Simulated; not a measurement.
# Charge state +2 of H_O in Al2O3 (R-3c)

One charge state (+2) of a hydrogen on a lattice site in Al2O3 (R-3c), run in a cell of 80 host atoms with 1 O taken out and 1 H put in.

Program: an electronic-structure code. Level of theory: plane-wave PAW DFT, PBEsol; relaxation and single points of a defect supercell at fixed charge in a uniform background. Results are calculated unless marked as measured.

### Step 1. The structure

The cell holds 80 atoms: 32 Al, 47 O and 1 H. Cell: a = 10.280 Å, b = 10.280 Å, c = 10.280 Å, α = 55.3°, β = 55.3°, γ = 55.3°. It derives from Al2O3 (space group R-3c). Nearest the centre at fractional (0.625, 0.278, 0.472): H49 at 0.00 Å, Al41 at 1.86 Å, Al2 at 1.86 Å, Al54 at 1.97 Å, Al53 at 1.97 Å, O16 at 2.53 Å, O80 at 2.53 Å, O58 at 2.62 Å. The cell carries charge +2.

Known beforehand: the electronic dielectric constant, (3.30, 3.30, 3.26), and the static one, (9.72, 9.72, 11.81), computed on the host (DFPT, PBEsol).

The cell's shortest repeat is 9.5 Å.

Spin is on, and the cell's moment is fixed at 1 μB.

### Step 2. Relaxing the atoms, PBEsol

Random displacements of about 0.05 Å break the site symmetry at the start, so that the relaxation can reach a distorted minimum if there is one. Forces are taken at one point at (¼, ¼, ¼). The cell holds 2 electrons fewer than the neutral one, with a uniform background that keeps it neutral on the whole. The electron count is odd, so at least one spin is unpaired; this run locks the moment at 1 μB.

qp2_M1.relax/input.yaml

```yaml
crystal:
  lattice:
    - [4.77386743, 2.75619364, 8.67653806]
    - [-4.77386743, 2.75619364, 8.67653806]
    - [0.0, -5.51238729, 8.67653806]
  atoms:
    - { symbol: Al, position: [0.32396044, 0.32396044, 0.32396044] }
    - { symbol: Al, position: [0.42603956, 0.42603956, 0.42603956] }
    - { symbol: Al, position: [0.07396044, 0.07396044, 0.07396044] }
    - { symbol: Al, position: [0.17603956, 0.17603956, 0.17603956] }
    - { symbol: O, position: [0.22207012, 0.02792988, 0.375] }
    - { symbol: O, position: [0.47207012, 0.125, 0.27792988] }
    - { symbol: O, position: [0.02792988, 0.375, 0.22207012] }
    - { symbol: O, position: [0.375, 0.22207012, 0.02792988] }
    - { symbol: O, position: [0.125, 0.27792988, 0.47207012] }
    - { symbol: O, position: [0.27792988, 0.47207012, 0.125] }
    - { symbol: Al, position: [0.32396044, 0.32396044, 0.82396044] }
    - { symbol: Al, position: [0.42603956, 0.42603956, 0.92603956] }
    - { symbol: Al, position: [0.07396044, 0.07396044, 0.57396044] }
    - { symbol: Al, position: [0.17603956, 0.17603956, 0.67603956] }
    - { symbol: O, position: [0.22207012, 0.02792988, 0.875] }
    - { symbol: O, position: [0.47207012, 0.125, 0.77792988] }
    - { symbol: O, position: [0.02792988, 0.375, 0.72207012] }
    - { symbol: O, position: [0.375, 0.22207012, 0.52792988] }
    - { symbol: O, position: [0.125, 0.27792988, 0.97207012] }
    - { symbol: O, position: [0.27792988, 0.47207012, 0.625] }
    - { symbol: Al, position: [0.32396044, 0.82396044, 0.32396044] }
    - { symbol: Al, position: [0.42603956, 0.92603956, 0.42603956] }
    - { symbol: Al, position: [0.07396044, 0.57396044, 0.07396044] }
    - { symbol: Al, position: [0.17603956, 0.67603956, 0.17603956] }
    - { symbol: O, position: [0.22207012, 0.52792988, 0.375] }
    - { symbol: O, position: [0.47207012, 0.625, 0.27792988] }
    - { symbol: O, position: [0.02792988, 0.875, 0.22207012] }
    - { symbol: O, position: [0.375, 0.72207012, 0.02792988] }
    - { symbol: O, position: [0.125, 0.77792988, 0.47207012] }
    - { symbol: O, position: [0.27792988, 0.97207012, 0.125] }
    - { symbol: Al, position: [0.32396044, 0.82396044, 0.82396044] }
    - { symbol: Al, position: [0.42603956, 0.92603956, 0.92603956] }
    - { symbol: Al, position: [0.07396044, 0.57396044, 0.57396044] }
    - { symbol: Al, position: [0.17603956, 0.67603956, 0.67603956] }
    - { symbol: O, position: [0.22207012, 0.52792988, 0.875] }
    - { symbol: O, position: [0.47207012, 0.625, 0.77792988] }
    - { symbol: O, position: [0.02792988, 0.875, 0.72207012] }
    - { symbol: O, position: [0.375, 0.72207012, 0.52792988] }
    - { symbol: O, position: [0.125, 0.77792988, 0.97207012] }
    - { symbol: O, position: [0.27792988, 0.97207012, 0.625] }
    - { symbol: Al, position: [0.82396044, 0.32396044, 0.32396044] }
    - { symbol: Al, position: [0.92603956, 0.42603956, 0.42603956] }
    - { symbol: Al, position: [0.57396044, 0.07396044, 0.07396044] }
    - { symbol: Al, position: [0.67603956, 0.17603956, 0.17603956] }
    - { symbol: O, position: [0.72207012, 0.02792988, 0.375] }
    - { symbol: O, position: [0.97207012, 0.125, 0.27792988] }
    - { symbol: O, position: [0.52792988, 0.375, 0.22207012] }
    - { symbol: O, position: [0.875, 0.22207012, 0.02792988] }
    - { symbol: H, position: [0.625, 0.27792988, 0.47207012] }
    - { symbol: O, position: [0.77792988, 0.47207012, 0.125] }
    - { symbol: Al, position: [0.82396044, 0.32396044, 0.82396044] }
    - { symbol: Al, position: [0.92603956, 0.42603956, 0.92603956] }
    - { symbol: Al, position: [0.57396044, 0.07396044, 0.57396044] }
    - { symbol: Al, position: [0.67603956, 0.17603956, 0.67603956] }
    - { symbol: O, position: [0.72207012, 0.02792988, 0.875] }
    - { symbol: O, position: [0.97207012, 0.125, 0.77792988] }
    - { symbol: O, position: [0.52792988, 0.375, 0.72207012] }
    - { symbol: O, position: [0.875, 0.22207012, 0.52792988] }
    - { symbol: O, position: [0.625, 0.27792988, 0.97207012] }
    - { symbol: O, position: [0.77792988, 0.47207012, 0.625] }
    - { symbol: Al, position: [0.82396044, 0.82396044, 0.32396044] }
    - { symbol: Al, position: [0.92603956, 0.92603956, 0.42603956] }
    - { symbol: Al, position: [0.57396044, 0.57396044, 0.07396044] }
    - { symbol: Al, position: [0.67603956, 0.67603956, 0.17603956] }
    - { symbol: O, position: [0.72207012, 0.52792988, 0.375] }
    - { symbol: O, position: [0.97207012, 0.625, 0.27792988] }
    - { symbol: O, position: [0.52792988, 0.875, 0.22207012] }
    - { symbol: O, position: [0.875, 0.72207012, 0.02792988] }
    - { symbol: O, position: [0.625, 0.77792988, 0.47207012] }
    - { symbol: O, position: [0.77792988, 0.97207012, 0.125] }
    - { symbol: Al, position: [0.82396044, 0.82396044, 0.82396044] }
    - { symbol: Al, position: [0.92603956, 0.92603956, 0.92603956] }
    - { symbol: Al, position: [0.57396044, 0.57396044, 0.57396044] }
    - { symbol: Al, position: [0.67603956, 0.67603956, 0.67603956] }
    - { symbol: O, position: [0.72207012, 0.52792988, 0.875] }
    - { symbol: O, position: [0.97207012, 0.625, 0.77792988] }
    - { symbol: O, position: [0.52792988, 0.875, 0.72207012] }
    - { symbol: O, position: [0.875, 0.72207012, 0.52792988] }
    - { symbol: O, position: [0.625, 0.77792988, 0.97207012] }
    - { symbol: O, position: [0.77792988, 0.97207012, 0.625] }
  host:
    repeats: [2, 2, 2]
    atoms:
      - { symbol: Al, position: [0.64792089, 0.64792089, 0.64792089] }
      - { symbol: Al, position: [0.85207911, 0.85207911, 0.85207911] }
      # ... 8 more atoms of the perfect host
total_charge: 2
basis:
  ecutwfc: 420
  xc_grid: 2
hamiltonian:
  xc: pbesol
kpoints:
  mp_grid: { grid: [1, 1, 1], shift: [0.25, 0.25, 0.25] }
magnetization:
  spin_polarized: true
  initial_magnetization: 1
  spin_locking: { lock_magnetization: hard }
scf:
  occupations: { method: fixed }
  max_iter: 60
output:
  forces: true
  charged_corrections:
    epsilon: [3.3, 3.3, 3.26]
    static_epsilon: [9.72, 9.72, 11.81]
    defect_position: [0.625, 0.278073, 0.471927]
relax:
  f_tol: 0.02
  max_steps: 80
  random_displacement: { amplitude: 0.05, seed: 3380 }
checkpoint:
  write: "../qp2_M1.relax.run"
  compress: false
  write_wavefunctions: true
  write_every: 100000
```

Launch:

```console
$ dft run input.yaml --threads 8 --pin off --max-ram 22609MiB --backend cpu --events-out ev --progress --plain --runs-dir out
```

Numbers of over 12 decimals in the logs are rounded to 6 here.

The log of the run:

```text
[... repeated set-up lines and file paths are left out, and long positions are rounded to six places ...]
Engine: dft, aarch64-unknown-linux-gnu
Pseudopotentials: kind: paw
Pseudopotential: Al, paw, valence charge 3, recommended cutoff 420 eV (normal), Al.paw
Pseudopotential: O, paw, valence charge 6, recommended cutoff 420 eV (normal), O.paw
Pseudopotential: H, paw, valence charge 1, recommended cutoff 420 eV (normal), H.paw
Functional definition: PBEsol
  exchange = pbesol_x
  correlation = pbesol_c
Crystal: 80 atoms, lattice volume = 684.980 Å³
Basis set: ecut = 420 eV, 13367 PW (Γ), exchange–correlation on 144×144×144 points (8 copies of the dense FFT grid, shifted against one another)
Bands: 269, of which v1, the nominal top of the filled ones, is band 189 counted from 1 (188 counted from 0)
Symmetry: 1 space group operations
k-points: 1
Non-local potential: Al, projectors of the file, l = 0: 2, l = 1: 2, l = 2: 1
Non-local potential: O, projectors of the file, l = 0: 2, l = 1: 2, l = 2: 1
Non-local potential: H, projectors of the file, l = 0: 2, l = 1: 1
PAW form: soft (Blöchl's): semilocal exchange-correlation on the pseudo side does not see the compensation charge
PAW frozen core: Al, regenerated for the run's functional, and the local potential with it (the file was generated under x = pbe(κ = 0.804, μ = 0.219515), c = pbe(β = 0.066725))
PAW frozen core: O, regenerated for the run's functional, and the local potential with it (the file was generated under x = pbe(κ = 0.804, μ = 0.219515), c = pbe(β = 0.066725))
PAW one-centre angular grid: Al, 110 points (default); XC on 64 Gauss nodes
PAW one-centre angular grid: O, 110 points (default); XC on 64 Gauss nodes
PAW one-centre angular grid: H, 110 points (default); XC on 64 Gauss nodes
Initial density: superposition of atomic densities (chi_scale 0.1, normalization cell, long waves kept (reshape's long-wave potential 0.25 eV rms))
Starting moments: Σ|m| = 1 μB on 80 of 80 sites
Initial wavefunctions: pseudopotential atomic-orbital guess
Functional: x = pbesol(κ = 0.804, μ = 0.123457), c = pbesol(β = 0.046)
SCF iter   1: F=—  HF=-43328.666194 eV  |F-HF|=—  |Δ(HF+E_count)|=         —  Δρ=6.25e-2 (↑6.25e-2 ↓6.15e-2)  dr2=1.01e2  dr2_m=1.22e-1  M=1.000 μB ∫|m|=1.006 μB  β_m=0.30  ethr=3.10e-3  ⟨swp⟩=5.0  Hψ=1656  notcnv=0  defer=156
preconditioner: auto → Resta (q_TF=auto, 2.470 Å⁻¹)  ε∞=3.3  [insulator: Δε(μ)=0.038 eV  Ē_g=18.153 eV  n_scr=174 (ndim 8)  ℏωp=27.5 eV  f_vac=0.000  ε∞_Penn≈3.3]
spin=Collinear: Resta preconditioning applied to the charge; magnetization (m = ρ↑ − ρ↓) channel mixes plain (no charge-response kernel on spin).
SCF iter   2: F=—  HF=-43304.972722 eV  |F-HF|=—  |Δ(HF+E_count)|=    2.37e1  Δρ=3.03e-2 (↑3.00e-2 ↓3.03e-2)  dr2=2.49e1  dr2_m=1.01e-1  M=1.000 μB ∫|m|=1.026 μB  β_m=0.42  ethr=3.10e-3  ⟨swp⟩=2.0  Hψ=916  notcnv=0  defer=152
SCF iter   3: F=—  HF=-43298.917723 eV  |F-HF|=—  |Δ(HF+E_count)|=    6.05e0  Δρ=2.26e-2 (↑1.41e-2 ↓2.26e-2)  dr2=6.56e0  dr2_m=3.62e-1  M=1.000 μB ∫|m|=1.098 μB  β_m=0.45  ethr=3.10e-3  ⟨swp⟩=2.5  Hψ=848  notcnv=0  defer=155
SCF iter   4: F=—  HF=-43298.111637 eV  |F-HF|=—  |Δ(HF+E_count)|=   8.06e-1  Δρ=1.18e-2 (↑8.84e-3 ↓1.18e-2)  dr2=1.78e0  dr2_m=7.24e-2  M=1.000 μB ∫|m|=1.076 μB  β_m=0.53  ethr=1.74e-3  ⟨swp⟩=2.0  Hψ=526  notcnv=0  defer=156
SCF iter   5: F=—  HF=-43298.171285 eV  |F-HF|=—  |Δ(HF+E_count)|=   5.96e-2  Δρ=1.81e-2 (↑4.71e-3 ↓1.81e-2)  dr2=4.02e0  dr2_m=3.75e-1  M=1.000 μB ∫|m|=1.137 μB  β_m=0.39  ethr=4.72e-4  ⟨swp⟩=2.5  Hψ=762  notcnv=0  defer=157  recentre
SCF iter   6: F=—  HF=-43297.857017 eV  |F-HF|=—  |Δ(HF+E_count)|=   3.14e-1  Δρ=4.46e-3 (↑1.45e-3 ↓4.46e-3)  dr2=2.13e-1  dr2_m=2.48e-2  M=1.000 μB ∫|m|=1.076 μB  β_m=0.36  ethr=4.72e-4  ⟨swp⟩=2.0  Hψ=577  notcnv=0  defer=156
SCF iter   7: F=—  HF=-43297.842196 eV  |F-HF|=—  |Δ(HF+E_count)|=   1.48e-2  Δρ=2.80e-3 (↑8.32e-4 ↓2.80e-3)  dr2=6.51e-2  dr2_m=1.34e-2  M=1.000 μB ∫|m|=1.078 μB  β_m=0.68  ethr=5.65e-5  ⟨swp⟩=2.0  Hψ=391  notcnv=0  defer=156
SCF iter   8: F=—  HF=-43297.841815 eV  |F-HF|=—  |Δ(HF+E_count)|=   3.81e-4  Δρ=1.58e-3 (↑4.68e-4 ↓1.58e-3)  dr2=2.67e-2  dr2_m=3.33e-3  M=1.000 μB ∫|m|=1.083 μB  β_m=0.65  ethr=1.73e-5  ⟨swp⟩=2.5  Hψ=681  notcnv=0  defer=157
SCF iter   9: F=—  HF=-43297.840000 eV  |F-HF|=—  |Δ(HF+E_count)|=   1.82e-3  Δρ=9.34e-4 (↑2.51e-4 ↓9.34e-4)  dr2=7.12e-3  dr2_m=1.15e-3  M=1.000 μB ∫|m|=1.084 μB  β_m=0.56  ethr=7.08e-6  ⟨swp⟩=2.5  Hψ=697  notcnv=0  defer=157
SCF iter  10: F=—  HF=-43297.840006 eV  |F-HF|=—  |Δ(HF+E_count)|=   5.92e-6  Δρ=4.52e-4 (↑1.35e-4 ↓4.52e-4)  dr2=2.08e-3  dr2_m=2.78e-4  M=1.000 μB ∫|m|=1.084 μB  β_m=0.50  ethr=1.89e-6  ⟨swp⟩=2.0  Hψ=544  notcnv=0  defer=152
SCF iter  11: F=—  HF=-43297.839911 eV  |F-HF|=—  |Δ(HF+E_count)|=   9.51e-5  Δρ=4.02e-4 (↑6.52e-5 ↓4.02e-4)  dr2=1.28e-3  dr2_m=2.49e-4  M=1.000 μB ∫|m|=1.084 μB  β_m=0.56  ethr=5.53e-7  ⟨swp⟩=3.0  Hψ=696  notcnv=0  defer=153
SCF iter  12: F=—  HF=-43297.839898 eV  |F-HF|=—  |Δ(HF+E_count)|=   1.30e-5  Δρ=2.22e-4 (↑4.27e-5 ↓2.22e-4)  dr2=5.29e-4  dr2_m=6.69e-5  M=1.000 μB ∫|m|=1.085 μB  β_m=0.44  ethr=3.40e-7  ⟨swp⟩=1.5  Hψ=387  notcnv=0  defer=153
[...]
greatest PAW one-centre occupation: 0.859 electrons in one spin orbital (limit 2), on the O atom at site 26 (counted from 0), in its partial waves of l = 0
relax step   1: F+E_penalty+E_count = -43297.83986505 eV  Δ(F+E_penalty+E_count) = +0.000e0 eV  max|allowed force component| = 2.907e0 eV/Å  Δτ_max = 0.0000 Å  (17 SCF iters, dr2 threshold 1.00e-5 eV, accepted)
[...]
relax step   2: F+E_penalty+E_count = -43299.62998215 eV  Δ(F+E_penalty+E_count) = -1.790e0 eV  max|allowed force component| = 1.387e0 eV/Å  Δτ_max = 0.0912 Å  (10 SCF iters, dr2 threshold 1.00e-4 eV, accepted)
relax step   3: F+E_penalty+E_count = -43300.45469283 eV  Δ(F+E_penalty+E_count) = -8.247e-1 eV  max|allowed force component| = 1.921e-1 eV/Å  Δτ_max = 0.0729 Å  (10 SCF iters, dr2 threshold 1.00e-4 eV, accepted)
relax step   4: F+E_penalty+E_count = -43300.47424578 eV  Δ(F+E_penalty+E_count) = -1.955e-2 eV  max|allowed force component| = 6.285e-2 eV/Å  Δτ_max = 0.0164 Å  (8 SCF iters, dr2 threshold 2.31e-6 eV, accepted)
relax step   5: F+E_penalty+E_count = -43300.47331361 eV  Δ(F+E_penalty+E_count) = +9.322e-4 eV  max|allowed force component| = 1.030e-1 eV/Å  Δτ_max = 0.0338 Å  (9 SCF iters, rejected (line search))
[...]
relax step   6: F+E_penalty+E_count = -43300.47688756 eV  Δ(F+E_penalty+E_count) = -2.642e-3 eV  max|allowed force component| = 1.753e-2 eV/Å  Δτ_max = 0.0134 Å  (9 SCF iters, accepted)
NSCF: frozen V_eff on 1 k-points
the band table was solved once a step of the walk had ended and its energy, with any forces and stress, was formed, with the checks that follow a solve (2807 applications of the Hamiltonian). They found nothing against the state; [...]
SCF converged after 9 iterations
Stability checked in part: among states of this total moment the steps that led to this state did not find it unstable. No probe was made; neither looks for a lower state of another moment (fixed_total_moment; see scf.lower_state_search)
Magnetization: 1.0000 μB (189.0000 up, 188.0000 down)
Absolute magnetization: 1.1080 μB (∫|ρ↑−ρ↓|, with the PAW one-centre terms)
Spin contamination: 0.0003 ħ² per cell (⟨S²⟩ above its minimum at these occupations)
Per-site moments (μB) at R_I (Å): [(-0.000184926, 0.761830), (-6.616455288747563e-5, 0.759834), (-0.000140938, 0.766431), [... 77 left out ...]
Free energy (F): -43300.476888 eV
Harris-Foulkes:  -43300.476888 eV  (|F-HF|=2.20e-9)
Internal energy: -43300.476888 eV  (E = F + TS)
E sigma→0 (E₀):  -43300.476888 eV
Fermi energy:    7.348812 (↑ 7.326081, ↓ 7.348812) eV
--- Per-component energies (eV) ---
  E_band       = 412.524549
  E_kinetic    = 9222.553338
  E_local      = -15795.764974  (includes V_loc(G=0)·N_el)
  E_nonlocal   = 2560.272716
  E_hartree    = 5838.854957
  E_xc         = -4759.326173
  E_vxc        = -5428.463781  (∫ρ·V_xc dr)
  E_paw        = -21737.506257  (= ΣΔE_a)
  E_vpaw       = -1823.899871  (= ΣTr[D̂ρ^β])
  E_aug_tail   = 0.117104  (compensation charges beyond the density's cutoff)
  E_ewald      = -18631.948579
  E_core_change = 2.270981  (= ΣΔE_core)
  E_smearing   = -0.000000  (= −TS)
  E_closure    = -0.000000  (closes the sum)
  E_deformation_potential = 36.962742  (in the stress; not in F)
  Σ components = -43300.476888   (vs F -43300.476888, Δ=0.00e0)
--- Forces (eV/Å), atoms counted from 1 ---
  atom   1  Al     0.01592561    -0.00254524     0.01215659
  atom   2  Al     0.00920937    -0.00706638    -0.00007022
  [... 13 atoms left out ...]
  atom  16  O      0.00822498    -0.00090885     0.00254182
  [... 1 atom left out ...]
  atom  18  O     -0.00983065     0.01016185    -0.00985239
  [... 22 atoms left out ...]
  atom  41  Al     0.00147683    -0.00488276    -0.00578663
  [... 7 atoms left out ...]
  atom  49  H      0.00245167     0.00270109     0.00206136
  [... 3 atoms left out ...]
  atom  53  Al    -0.01452176     0.00209491    -0.00340723
  atom  54  Al    -0.01535261    -0.00976354     0.00408289
  [... 3 atoms left out ...]
  atom  58  O      0.00698828    -0.00160508     0.00118753
  [... 6 atoms left out ...]
  atom  65  O      0.00797194     0.00287254     0.00170768
  [... 14 atoms left out ...]
  atom  80  O      0.01106000     0.00346871     0.00173703
  max |Σ_I F_I| component: 7.91e-6 eV/Å
--- Charged-cell corrections in eV (Makov–Payne, q = +2.000 e, ε = [9.720, 9.720, 11.810]) ---
  F (periodic)     = -43300.476888  (uncorrected; the corrections below are reported, never added to it)
  E_corr1          = +0.909765  (monopole, q²α_M/2ε̄L, of the cell on which ε is isotropic)
  F Makov-Payne    = -43299.567123  (F + E_corr1; no measured alignment; for a localised charge, not one spread in a band: unchecked)
  no potential alignment in this run, which stands beside a crystal: run the host's input off dft write-host-input, and read the two finished runs by dft place-levels (neither reads a slab, a wire or a sheet, whose cell leaves a vacuum)
--- Band table (eV) ---
  k-point 0 ↑: bands = ["-11.6052", "-11.0945", "-10.6948", "-10.6436", [... 261 left out ...] "20.3513", "20.4258", "20.4709", "20.6037"]
  k-point 0 ↓: bands = ["-11.5786", "-11.0679", "-10.6677", "-10.6166", [... 261 left out ...] "20.3604", "20.4334", "20.4814", "20.6124"]
--- Relaxed structure (6 steps of the walk, 5 accepted, 0 SCFs on fresh bases) ---
  F+E_penalty+E_count = -43300.47688756 eV   max|allowed force component| = 1.753e-2 eV/Å
  atoms:
    - { symbol: Al, position: [0.323328, 0.322677, 0.322539] }
    - { symbol: Al, position: [0.416258, 0.432780, 0.421899] }
    [... 13 atoms left out ...]
    - { symbol: O, position: [0.476525, 0.127328, 0.769815] }
    [... 1 atom left out ...]
    - { symbol: O, position: [0.378188, 0.222795, 0.526639] }
    [... 22 atoms left out ...]
    - { symbol: Al, position: [0.834203, 0.327378, 0.316782] }
    [... 7 atoms left out ...]
    - { symbol: H, position: [0.625322, 0.288593, 0.460698] }
    [... 3 atoms left out ...]
    - { symbol: Al, position: [0.570672, 0.063627, 0.579710] }
    - { symbol: Al, position: [0.679987, 0.169627, 0.685506] }
    [... 3 atoms left out ...]
    - { symbol: O, position: [0.872248, 0.222922, 0.526578] }
    [... 6 atoms left out ...]
    - { symbol: O, position: [0.722451, 0.526130, 0.374051] }
    [... 14 atoms left out ...]
    - { symbol: O, position: [0.774019, 0.979399, 0.622058] }
```

The job ended after 81 s (8 threads of Arm Neoverse V2, shared host; peak memory 2.3 GiB).

Relaxation path:

| step | energy less that of the first step (eV) | largest force component (eV/Å) |
| --- | --- | --- |
| 1 | 0.0000 | 2.9074 |
| 2 | -1.7901 | 1.3873 |
| 3 | -2.6148 | 0.1921 |
| 4 | -2.6344 | 0.0628 |
| 5 | -2.6334 | 0.1030 |
| 6 | -2.6370 | 0.0175 |

Relaxation step 5 was tried and not accepted.

The atoms that moved most (Å, from the sites as typed, ahead of the random displacement, the mean shift of all atoms taken out):

```csv
atom,dx,dy,dz,length
H49,-0.052,0.090,0.000,0.104
Al53,0.031,-0.072,-0.065,0.102
Al2,-0.081,0.012,-0.059,0.101
Al54,0.047,-0.062,0.064,0.101
Al41,0.030,0.075,0.060,0.100
O16,0.008,0.061,-0.008,0.062
O80,-0.056,0.023,0.008,0.061
O45,-0.039,-0.001,0.035,0.052
```

The largest force component ends at 0.0175 eV/Å, within the tolerance of 0.02 eV/Å. The energy fell by 2.64 eV, counted from the randomly displaced start.

Neighbours of H49 at the end:

| atom | distance (Å) |
| --- | --- |
| Al41 | 1.910 |
| Al2 | 1.912 |
| Al54 | 2.152 |
| Al53 | 2.154 |
| O16 | 2.559 |
| O80 | 2.560 |
| O58 | 2.616 |
| O18 | 2.616 |
| O65 | 2.653 |
| O47 | 2.654 |

[end of part 1 of 2]

[Logs are printed without paths, hosts, clocks, repeated set-up lines and the standing remarks that a program may print on its own settings, such as how far it seeks lower states.]

[Hosts, paths, dates, database ids (printed as entryN), source tags and the programs' standing remarks are cut or masked in the printed files.]

[A defect's name tells the site on which it was built; relaxed atoms can leave that site.]

[For some hosts the program warned that the k-mesh of the response run may be too coarse for force constants and the static dielectric constant; such warnings are not shown here.]
